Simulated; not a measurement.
# One crystal, many levels of theory: InSe (layers cut from the bulk crystal)

Wanted: a ladder of band gaps for InSe (layers cut from the bulk crystal), from density functionals to G0W0.

Method: density functionals, hybrids and G0W0, plane waves, PAW.

### 1. The structure

The cell holds 4 atoms: 2 Se and 2 In. Cell: a = 4.028 Å, b = 4.028 Å, c = 34.000 Å, α = 90.0°, β = 90.0°, γ = 120.0°. It derives from InSe. Vacuum lies along c.

The structure was relaxed with PBE-D3(BJ). At the settings of the band run the largest force is still 0.07 eV/Å. The runs that relaxed it are not among those shown. The default PAW set here is soft_2. Its files were made with PBE. The Coulomb interaction is cut off across the vacuum.

### 2. PBE on the 6×6×1 mesh

Levels along a band path and on the mesh show where this functional puts the band edges.

This step: DFT, PBE, plane waves, PAW.

input.yaml

```yaml
crystal:
  lattice:
    - [4.0283608186, 0.0, 0.0]
    - [-2.0141804093, 3.4886628045, 0.0]
    - [0.0, 0.0, 34.0]
  atoms:
    - { symbol: Se, position: [0.3333333333, 0.6666666667, 0.4208345916] }
    - { symbol: In, position: [0.6666666667, 0.3333333333, 0.4589064024] }
    - { symbol: In, position: [0.6666666667, 0.3333333333, 0.5410935976] }
    - { symbol: Se, position: [0.3333333333, 0.6666666667, 0.5791654084] }
  periodic: [true, true, false]
kpoints:
  mp_grid: { grid: [6, 6, 1] }
  band_path:
    path:
      - [0, 0, 0]
      - [0.5, 0, 0]
      - [0.3333333333333, 0.3333333333333, 0]
      - [0, 0, 0]
    npoints: 10
hamiltonian:
  xc: pbe
scf:
  occupations: { method: fermi_dirac, width: 0.02 }
  n_extra_bands: 5
output:
  eigenvalues: true
  forces: true
  stress: true
  write_density: true
  write_potential: true
  elf: true
  volumetric_format: npy
```

Command:

```
dft run input.yaml --threads 3 --pin off --max-ram 92160MiB --backend cuda --events-out ev --progress --plain --runs-dir out --devices 1 --max-vram 13GiB  # rebuilt from the run's record
```

Numbers of over 12 decimals in the logs are rounded to 6 here.

What it wrote:

```text
scf.n_extra_bands = 5 over 29 filled bands (N_el = 58.0): the run solves 34 bands
GPUs: using 1 of 1 available (devices: 1).
Engine: dft, x86_64-unknown-linux-gnu
Pseudopotentials: kind: paw
Pseudopotential: Se, paw, valence charge 16, recommended cutoff 420 eV (normal), Se.paw
Pseudopotential: In, paw, valence charge 13, recommended cutoff 420 eV (normal), In.paw
Functional definition: PBE
  parameter kappa = 0.804
  parameter beta = 0.066725
  exchange = pbe_x(kappa = kappa, mu = beta*pi^2/3)
  correlation = pbe_c(beta = beta)
device memory: the entry about to start is reckoned to put 6.1 GiB on a device that reports 55.6 GiB free (of which the cap on the GPU budget leaves the run 13.0 GiB)
GPU FFT provider: cuFFT
GPU libraries: cuBLAS 13.8.2, cuFFT 12.4.0, cuSOLVER 12.3.4
Crystal: 4 atoms, lattice volume = 477.822 Å³
Basis set: ecut = 420 eV, 9353 PW (Γ), exchange–correlation on 54×54×480 points (8 copies of the dense FFT grid, shifted against one another)
Bands: 34, of which v1, the nominal top of the filled ones, is band 29 counted from 1 (28 counted from 0)
Symmetry: 12 space group operations
Space group: P-6m2 (ITA 187), of the structure as read, at distance tolerance 7.8e-5 Å
k-points: 7 of 36 (time reversal used)
Non-local potential: Se, projectors of the file, l = 0: 2, l = 1: 2, l = 2: 3, l = 3: 1
Non-local potential: In, projectors of the file, l = 0: 2, l = 1: 2, l = 2: 2, l = 3: 2
PAW form: soft (Blöchl's): semilocal exchange-correlation on the pseudo side does not see the compensation charge
PAW one-centre angular grid: Se, 590 points (default); XC on 64 Gauss nodes
PAW one-centre angular grid: In, 590 points (default); XC on 64 Gauss nodes
Initial density: superposition of atomic densities (neutral atoms: chi_scale 0, normalization atom), corrected by the library's trained network
Initial wavefunctions: pseudopotential atomic-orbital guess
GPU buffer pool allocated for 174960 grid points (all kernels)
GPU transforms: local potential and band sums: pruned to the plane-wave sphere, on 27×27×225
Functional: x = pbe(κ = 0.804, μ = 0.219515), c = pbe(β = 0.066725)
SCF iter   1: F=—  HF=-22135.921143 eV  |F-HF|=—  |Δ(HF+E_count)|=         —  Δρ=1.05e-3  dr2=1.25e-2  ethr=1.77e-3  ⟨swp⟩=14.6  Hψ=1423  notcnv=0
preconditioner: auto → Resta (q_TF=auto, 1.920 Å⁻¹)  ε∞=1.6  [insulator: Δε(μ)=1.626 eV  Ē_g=13.422 eV  σ=0.020 eV  W_gap=1.00  n_scr=62 (ndim 8)  ℏωp=10.5 eV  f_vac=0.738  D(μ)=0.00/eV (n_scr^D=0)  ε∞_Penn≈1.6  vacuum switching on, ρ_ref=1.3e-2 e/Å³]
SCF iter   2: F=—  HF=-22135.921118 eV  |F-HF|=—  |Δ(HF+E_count)|=   2.47e-5  Δρ=5.07e-4  dr2=6.50e-3  ethr=2.15e-5  ⟨swp⟩=4.0  Hψ=544  notcnv=0  defer=7
SCF iter   3: F=—  HF=-22135.920167 eV  |F-HF|=—  |Δ(HF+E_count)|=   9.51e-4  Δρ=2.61e-4  dr2=3.60e-4  ethr=1.12e-5  ⟨swp⟩=2.4  Hψ=299  notcnv=0  defer=7
SCF iter   4: F=—  HF=-22135.920430 eV  |F-HF|=—  |Δ(HF+E_count)|=   2.64e-4  Δρ=9.71e-5  dr2=4.83e-5  ethr=6.20e-7  ⟨swp⟩=3.3  Hψ=473  notcnv=0  defer=7
SCF iter   5: F=—  HF=-22135.920528 eV  |F-HF|=—  |Δ(HF+E_count)|=   9.73e-5  Δρ=3.02e-5  dr2=3.82e-6  ethr=8.33e-8  ⟨swp⟩=2.7  Hψ=427  notcnv=0  defer=7
SCF iter   6: F=—  HF=-22135.920535 eV  |F-HF|=—  |Δ(HF+E_count)|=   7.50e-6  Δρ=6.19e-6  dr2=1.88e-7  ethr=6.59e-9  ⟨swp⟩=2.9  Hψ=401  notcnv=0  defer=7
SCF iter   7: F=-22135.920536 eV  HF=-22135.920535 eV  |F-HF|=1.86e-8  |Δ(HF+E_count)|=   3.74e-7  Δρ=9.77e-7  dr2=4.64e-9  ethr=1.72e-10  ⟨swp⟩=20.6  Hψ=2310  notcnv=0
SCF 1 converged in 7 iterations: F = -22135.920536 eV  dr2 = 4.64e-9
  Residual-converged pass: ⟨swp⟩=1.1  Hψ=267  notcnv=0  max |occ|·‖R‖ = 6.8e-9 eV (tolerance 1.0e-8 eV)  dr2=4.64e-9  dr2_onsite=2.50e-9  max |Δocc| = 7.2e-27
[...]
device memory: the entry about to start is reckoned to put 4.1 GiB on a device that reports 55.6 GiB free (of which the cap on the GPU budget leaves the run 13.0 GiB)
NSCF: frozen V_eff on 31 k-points
SCF converged after 7 iterations
Free energy (F): -22135.920536 eV
Harris-Foulkes:  -22135.920535 eV  (|F-HF|=1.86e-8)
Internal energy: -22135.920536 eV  (E = F + TS)
E sigma→0 (E₀):  -22135.920536 eV
Fermi energy:    -5.159350 eV
--- Per-component energies (eV) ---
  E_band       = -1634.391519
  E_kinetic    = 721.829164
  E_local      = -135854.803737  (includes V_loc(G=0)·N_el)
  E_nonlocal   = -457.053412
  E_hartree    = 67259.412292
  E_xc         = -638.185290
  E_vxc        = -393.745710  (∫ρ·V_xc dr)
  E_paw        = -12132.839107  (= ΣΔE_a)
  E_vpaw       = -169.439480  (= ΣTr[D̂ρ^β])
  E_aug_tail   = -0.001149  (compensation charges beyond the density's cutoff)
  E_ewald      = 58965.720703
  E_smearing   = -0.000000  (= −TS)
  E_closure    = -0.000000  (closes the sum)
  Σ components = -22135.920536   (vs F -22135.920536, Δ=0.00e0)
--- Forces (eV/Å), atoms counted from 1 ---
  atom   1  Se     0.00000000     0.00000000    -0.07320952
  atom   2  In     0.00000000    -0.00000000    -0.06061753
  atom   3  In     0.00000000    -0.00000000     0.06061753
  atom   4  Se     0.00000000     0.00000000     0.07320952
  max |Σ_I F_I| component: 2.78e-17 eV/Å
--- 2D stress c σ (N/m, compression-positive) ---
        1.101518       0.000000       0.000000
        0.000000       1.101518       0.000000
        0.000000       0.000000       0.000000
  P = ½ c Tr σ = 1.1015 N/m
--- Band table (eV; the first three rows and the last of 7) ---
  k-point 0: bands = [... 25 lower, -6.4381, -6.3644, -6.3644, -6.0582, -4.3650, -3.1481, -0.9145, -0.9145, ... 1 higher]
  k-point 1: bands = [... 25 lower, -7.3829, -6.7431, -6.6353, -5.9897, -3.4506, -2.4826, -1.5786 (-1.5786°), -0.7129, ... 1 higher]
  k-point 2: bands = [... 25 lower, -7.6798, -7.2543, -7.0964, -6.3291, -3.4726, -3.3492, -1.4468, -1.1607, ... 1 higher]
  k-point 6: bands = [... 25 lower, -8.7162, -7.7044, -7.2466, -7.0577, -3.4140, -2.8801, -1.9427, -0.9337, ... 1 higher]
  ° read free of the cell's end (the report's vacuum.weakly_bound_levels)
```

The job ended after 12 s (1 × NVIDIA H100 80GB HBM3 (shared by 6 runs) with 3 threads of AMD EPYC 7R13 (Zen 3), shared host; peak memory 1.1 GiB).

Numbers from this step:

```yaml
filled_bands: 29
gap: 1.622 eV
valence_top_at: k = (0.100, 0.100, 0.000)
conduction_bottom_at: Γ
least_direct_gap: 1.693 eV
cell_height: 34 Å
thickness_between_outer_atoms: 5.383 Å
ionisation_potential_top_face: 5.987 eV
electron_affinity_top_face: 4.365 eV
```

Over mesh and path the gap is 1.622 eV, from k = (0.100, 0.100, 0.000) to k = Γ. The least direct gap found is 1.693 eV, at k = Γ. On the 6×6×1 mesh alone the same run gives 1.625 eV, so that mesh misses an edge of PBE: 1.625 − 1.622 = +0.003 eV.

### 3. PBE+SOC on the 6×6×1 mesh

This run has two-component orbitals with spin-orbit coupling.

This step: DFT, PBE with spin-orbit coupling, plane waves, PAW.

Changes to input.yaml since step 2:

```diff
@@ -23,4 +23,7 @@
 scf:
-  occupations: { method: fermi_dirac, width: 0.02 }
-  n_extra_bands: 5
+  occupations: { method: fixed }
+  n_extra_bands: 10
+magnetization:
+  noncollinear: true
+  spin_orbit: true
 output:
@@ -29,5 +32 @@
   stress: true
-  write_density: true
-  write_potential: true
-  elf: true
-  volumetric_format: npy
```

What it wrote:

```text
[...]
GPUs: using 1 of 1 available (devices: 1).
[...]
non-collinear run that drives no moment, with spin-orbit: no starting moment large enough to seed its density (crystal.atoms[].spin), no starting occupations that ask for one, no magnetisation constraint and no magnetic field, so the semilocal B_xc is pinned to zero
[...]
GPU FFT provider: cuFFT
GPU libraries: cuBLAS 13.8.2, cuFFT 12.4.0, cuSOLVER 12.3.4
Crystal: 4 atoms, lattice volume = 477.822 Å³
Basis set: ecut = 420 eV, 9353 PW (Γ), exchange–correlation on 54×54×480 points (8 copies of the dense FFT grid, shifted against one another)
Bands: 68, of which v1, the nominal top of the filled ones, is band 58 counted from 1 (57 counted from 0)
Symmetry: 12 space group operations + 12 with time reversal
[...]
k-points: 7 of 36 (time reversal used)
[...]
atom   1  Se     0.00000000     0.00000000    -0.06981667
  atom   2  In     0.00000000    -0.00000000    -0.05500733
  atom   3  In     0.00000000    -0.00000000     0.05500733
  atom   4  Se     0.00000000     0.00000000     0.06981667
  max |Σ_I F_I| component: 1.62e-17 eV/Å
--- 2D stress c σ (N/m, compression-positive) ---
        1.077867       0.000000       0.000000
        0.000000       1.077867       0.000000
        0.000000       0.000000       0.000000
  P = ½ c Tr σ = 1.0779 N/m
--- Band table (eV; the first three rows and the last of 7) ---
  k-point 0: bands = [... 54 lower, -6.2195, -6.2195, -5.9907, -5.9907, -4.3566, -4.3566, -3.1553, -3.1553, ... 6 higher]
  k-point 1: bands = [... 54 lower, -6.6424, -6.6424, -5.9631, -5.9631, -3.4425, -3.4425, -2.4929, -2.4929, ... 6 higher]
  k-point 2: bands = [... 54 lower, -7.1093, -7.1093, -6.3110, -6.3110, -3.4750, -3.4750, -3.3385, -3.3385, ... 6 higher]
  k-point 6: bands = [... 54 lower, -7.2767, -7.2203, -7.1003, -7.0068, -3.4193, -3.3955, -2.9460, -2.8090, ... 6 higher]
  ° read free of the cell's end (the report's vacuum.weakly_bound_levels)
[key lines of the parts left out:]
SCF converged after 9 iterations
Magnetization: |M| = 0.0000 μB,  M = (+0.0000, +0.0000, +0.0000) μB
Free energy (F): -22140.094293 eV
Fermi energy:    -5.963052 eV
```

Elapsed: 11 s, on 1 × NVIDIA H100 80GB HBM3 (shared by 6 runs) with 3 threads; peak memory 1.8 GiB.

This step gave:

| Quantity | Value |
| --- | --- |
| filled bands | 58 |
| gap | 1.599 eV |
| valence top at | k = (0.067, 0.067, 0.000) |
| conduction bottom at | Γ |
| least direct gap | 1.634 eV |
| cell height | 34 Å |
| thickness between outer atoms | 5.383 Å |
| ionisation potential (top face) | 5.955 eV |
| electron affinity (top face) | 4.357 eV |

Over mesh and path the gap is 1.599 eV, from k = (0.067, 0.067, 0.000) to k = Γ. The least direct gap found is 1.634 eV, at k = Γ. On the 6×6×1 mesh alone the same run gives 1.606 eV, so that mesh misses an edge of PBE+SOC: 1.606 − 1.599 = +0.007 eV. PBE+SOC against PBE: 1.599 − 1.622 = −0.023 eV. Mesh, set of files and cutoff are the same, but the valence top lies at another k point, so this need not be the shift of one pair of states.

### 4. r2SCAN on the 6×6×1 mesh

r2SCAN is a meta-GGA: it depends on the kinetic-energy density as well as on the density and its gradient.

This step: DFT, r2SCAN, plane waves, PAW.

input.yaml, the sections that differ from step 3:

```yaml
kpoints:
  mp_grid: { grid: [6, 6, 1] }
  band_path:
    path:
      - [0.0, 0.0, 0.0]
      - [0.5, 0.0, 0.0]
      - [0.3333333333, 0.3333333333, 0.0]
      - [0.1, 0.1, 0.0]
    npoints: 1
hamiltonian:
  xc: r2scan
scf:
  occupations: { method: fixed }
  n_extra_bands: 5
# crystal, output: as in step 3
# magnetization: removed
```

What it wrote:

```text
[...]
GPUs: using 1 of 1 available (devices: 1).
[...]
GPU FFT provider: cuFFT
GPU libraries: cuBLAS 13.8.2, cuFFT 12.4.0, cuSOLVER 12.3.4
Crystal: 4 atoms, lattice volume = 477.822 Å³
Basis set: ecut = 500 eV, 12225 PW (Γ), exchange–correlation on 120×120×1000 points (64 copies of the dense FFT grid, shifted against one another)
[...]
k-point 1: bands = [... 25 lower, -7.7343, -7.0965, -6.9857, -6.2946, -3.3622, -2.3820, -1.4364 (-1.4364°), -0.6603, ... 1 higher]
  k-point 2: bands = [... 25 lower, -8.0399, -7.6209, -7.4586, -6.6526, -3.4726, -3.2737, -1.3127, -1.0298, ... 1 higher]
  k-point 6: bands = [... 25 lower, -9.1036, -8.0702, -7.6104, -7.4093, -3.4935, -2.8078, -1.9121, -0.8201, ... 1 higher]
  ° read free of the cell's end (the report's vacuum.weakly_bound_levels)
[key lines of the parts left out:]
SCF converged after 7 iterations
Free energy (F): -22182.552014 eV
Fermi energy:    -6.294572 eV
P = ½ c Tr σ = -0.2969 N/m
```

The job ended after 7.4 s (1 × NVIDIA H100 80GB HBM3 (shared by 6 runs) with 3 threads; peak memory 1.6 GiB; 9.1 s of CPU time).

This step gave:

| Quantity | Value |
| --- | --- |
| gap | 2.048 eV |
| valence top at | k = (0.100, 0.100, 0.000) |
| conduction bottom at | Γ |
| least direct gap | 2.104 eV |
| ionisation potential (top face) | 6.292 eV |
| electron affinity (top face) | 4.244 eV |

Over mesh and listed points the gap is 2.048 eV, from k = (0.100, 0.100, 0.000) to k = Γ. The least direct gap found is 2.104 eV, at k = Γ. On the 6×6×1 mesh alone the same run gives 2.051 eV, so that mesh misses an edge of r2SCAN: 2.051 − 2.048 = +0.003 eV. r2SCAN against PBE: 2.048 − 1.622 = +0.426 eV. The runs also differ in plane-wave cutoff (420 eV and 500 eV), so how much of this comes from the functional alone is not known.

### 5. HSE06 on the 6×6×1 mesh

HSE06 mixes in a quarter of exact exchange at short range.

This step: DFT, HSE06, plane waves, PAW.

Changes to input.yaml since step 4:

```diff
@@ -21,3 +21,3 @@
 hamiltonian:
-  xc: r2scan
+  xc: hse06
 scf:
@@ -25,5 +25,4 @@
   n_extra_bands: 5
+  convergence: { dr2_threshold: 1.0e-10 }
 output:
   eigenvalues: true
-  forces: true
-  stress: true
```

What it wrote:

```text
[...]
GPUs: using 1 of 1 available (devices: 1).
[...]
davidson cushion auto → on  (no smearing: the cushion is to keep the highest requested band from converging to the state above it; pin scf.eigensolver.cushion to override)
[...]
GPU FFT provider: cuFFT
GPU libraries: cuBLAS 13.8.2, cuFFT 12.4.0, cuSOLVER 12.3.4
Crystal: 4 atoms, lattice volume = 477.822 Å³
Basis set: ecut = 420 eV, 9353 PW (Γ)
[...]
k-point 0: bands = [... 25 lower, -7.0673, -6.9875, -6.9875, -6.5938, -4.1337, -2.8785, -0.5698, -0.5698, ... 1 higher]
  k-point 1: bands = [... 25 lower, -8.0866, -7.3974, -7.2831, -6.5397, -3.1769, -2.2309, -1.2620, -0.3800, ... 1 higher]
  k-point 2: bands = [... 25 lower, -8.4327, -7.9553, -7.7897, -6.9042, -3.3516, -3.0569, -1.1841, -0.8718, ... 1 higher]
  k-point 6: bands = [... 25 lower, -9.5528, -8.4729, -7.9827, -7.6705, -3.3615, -2.5389, -1.7398, -0.6388, ... 1 higher]
  the weakly bound empty levels are not read free of the cell's end (exact_exchange)
[key lines of the parts left out:]
Free energy (F): -22146.944187 eV
Fermi energy:    -6.539710 eV
```

Run time: 45 s. Hardware: 1 × NVIDIA H100 80GB HBM3 (shared by 6 runs) with 3 threads; peak memory 1.8 GiB.

Numbers from this step:

```
gap                             : 2.404 eV
valence top at                  : k = (0.100, 0.100, 0.000)
conduction bottom at            : Γ
least direct gap                : 2.460 eV
ionisation potential (top face) : 6.537 eV
electron affinity (top face)    : 4.134 eV
exact-exchange fraction         : 0.25
```

Over mesh and listed points the gap is 2.404 eV, from k = (0.100, 0.100, 0.000) to k = Γ. The least direct gap found is 2.460 eV, at k = Γ. On the 6×6×1 mesh alone the same run gives 2.406 eV, so that mesh misses an edge of HSE06: 2.406 − 2.404 = +0.002 eV. HSE06 against PBE: 2.404 − 1.622 = +0.782 eV, with the same mesh, files and cutoff, and both edges at the same k points.

### 6. PBE0 on the 6×6×1 mesh

PBE0 mixes in a quarter of exact exchange at all distances.

This step: DFT, PBE0, plane waves, PAW.

Changes to input.yaml since step 5:

```diff
@@ -21,3 +21,3 @@
 hamiltonian:
-  xc: hse06
+  xc: pbe0
 scf:
@@ -25,3 +25,2 @@
   n_extra_bands: 5
-  convergence: { dr2_threshold: 1.0e-10 }
 output:
```

What it wrote:

```text
[...]
GPUs: using 1 of 1 available (devices: 1).
[...]
GPU FFT provider: cuFFT
GPU libraries: cuBLAS 13.8.2, cuFFT 12.4.0, cuSOLVER 12.3.4
Crystal: 4 atoms, lattice volume = 477.822 Å³
Basis set: ecut = 420 eV, 9353 PW (Γ)
Bands: 34, of which v1, the nominal top of the filled ones, is band 29 counted from 1 (28 counted from 0)
Symmetry: 12 space group operations
[...]
k-points: 7 of 36 (time reversal used)
[...]
k-point 0: bands = [... 25 lower, -7.4181, -7.3339, -7.3339, -6.9506, -3.8345, -2.5586, -0.2069, -0.2069, ... 1 higher]
  k-point 1: bands = [... 25 lower, -8.4608, -7.7541, -7.6356, -6.8920, -2.8491, -1.8953, -0.9102, -0.0536, ... 1 higher]
  k-point 2: bands = [... 25 lower, -8.8177, -8.3219, -8.1517, -7.2586, -3.0291, -2.7166, -0.8337, -0.5169, ... 1 higher]
  k-point 6: bands = [... 25 lower, -9.9543, -8.8631, -8.3552, -8.0329, -3.0393, -2.1833, -1.3893, -0.2775, ... 1 higher]
  the weakly bound empty levels are not read free of the cell's end (exact_exchange)
[key lines of the parts left out:]
Free energy (F): -22145.405345 eV
Fermi energy:    -6.892028 eV
```

The job ended after 31 s (1 × NVIDIA H100 80GB HBM3 (shared by 6 runs) with 3 threads; peak memory 1.8 GiB).

Numbers from this step:

```yaml
gap: 3.055 eV
valence_top_at: k = (0.100, 0.100, 0.000)
conduction_bottom_at: Γ
least_direct_gap: 3.116 eV
ionisation_potential_top_face: 6.890 eV
electron_affinity_top_face: 3.834 eV
exact_exchange_fraction: 0.25
```

Over mesh and listed points the gap is 3.055 eV, from k = (0.100, 0.100, 0.000) to k = Γ. The least direct gap found is 3.116 eV, at k = Γ. On the 6×6×1 mesh alone the same run gives 3.058 eV, so that mesh misses an edge of PBE0: 3.058 − 3.055 = +0.003 eV. PBE0 against HSE06: 3.055 − 2.404 = +0.651 eV, with the same mesh, files and cutoff, and both edges at the same k points.

(Continued in part 2 of 2.)

[Paths, hosts, dates, memory and timing lines, banners, echoed tables and standing remarks are left out of the program output.]

[Logs are printed without paths, hosts, clocks, repeated set-up lines and the standing remarks that a program may print on its own settings, such as how far it seeks lower states.]

[Runs of the session that timed out or met a known fault of the program may be left out.]

[Cells called generated may have been cut or substituted from an entry of the Crystallography Open Database or the Materials Project.]

[Hosts, paths, dates, database ids (printed as entryN), source tags and the programs' standing remarks are cut or masked in the printed files.]
